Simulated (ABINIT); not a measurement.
Two runs on AgBr (Fm-3m).

The database entry behind the starting cell differs from later determinations by our own check (about 0.6 % short of the room-temperature cell), so it need not match the best structure at ambient conditions.

Symmetry: Fm-3m, No. 225, cubic system. Conventional cell: a = 5.740 Å, b = 5.740 Å, c = 5.740 Å, α = 90.00°, β = 90.00°, γ = 90.00°. Nearest to Ag lie 6 Br at 2.87 Å. Br has 6 Ag at 2.87 Å nearest. Farther neighbours and most contacts between anions are not listed.

```
Ag Br
1.0
     0.00000    2.87015    2.87015
     2.87015    0.00000    2.87015
     2.87015    2.87015    0.00000
Ag Br
1 1
Direct
  0.00000 0.00000 0.00000
  0.50000 0.50000 0.50000
```

The cell and positions come from the Crystallography Open Database and are kept as given unless a step says otherwise.

The first (ABINIT, G0W0 on PBE, norm-conserving files, 4×4×4 mesh, 136 bands, screening to 163.3 eV, Godby-Needs plasmon pole) moved the gap on the mesh from 0.67 eV to 1.63 eV.

Question: What gap does the second give (ABINIT, evGW on PBE, norm-conserving files, 4×4×4 mesh, 136 bands, screening to 163.3 eV, Godby-Needs plasmon pole, carried to self-consistency)?

2.12 eV, that is +0.50 eV from the first. Updating W too weakens the screening and widens the gap further.

The 4×4×4 mesh is coarse for this cell, which bears on the long-range parts of exchange and screening.

In the updated screening the q = 0 part is built from Kohn-Sham bands under a rigid shift, the other q from the quasiparticle levels.

Wall times in the study that this comes from, which may hold more runs than are used here (ABINIT, PBE, AgBr, 2 atoms, cutoff 37 Ha), all on 4 MPI ranks of Arm Neoverse V1, shared host:

| run | k-mesh | bands | screening cutoff | frequencies | runs | wall time |
| --- | --- | --- | --- | --- | --- | --- |
| SCF | 6×6×6 | – | – | – | 1 | 12 s |
| states at fixed density | 4×4×4 | 144 | – | – | 1 | 66 s |
| screening | 4×4×4 | 136 | 6 Ha | plasmon pole | 1 | 43 s |
| G0W0 self-energy | 4×4×4 | 136 | 6 Ha | plasmon pole | 1 | 13 s |
| screening, one cycle | 4×4×4 | 136 | 6 Ha | plasmon pole | 6 | 8 to 38 s each |
| evGW self-energy, one cycle | 4×4×4 | 136 | 6 Ha | plasmon pole | 3 | 4 min each |

Each time is that of one step. Some steps read the files of earlier runs, which need not all be listed here.

[Paths, hosts, dates, memory and timing lines, banners, echoed tables and standing remarks are left out of the program output.]

[Logs are printed without paths, hosts, clocks, repeated set-up lines and the standing remarks that a program may print on its own settings, such as how far it seeks lower states.]

[Runs of the session that timed out or met a known fault of the program may be left out.]

[Hosts, paths, dates, database ids (printed as entryN), source tags and the programs' standing remarks are cut or masked in the printed files.]

[G0W0 gaps are taken among the corrected bands and points alone; a level outside them can change the order at an edge.]

[Where the unnamed code stands beside ABINIT at settings called matched, ABINIT's density can come from a denser mesh and the files from another edition; pairs whose starting gaps differed by over 0.03 eV were left out, so agreement reads better than it is.]
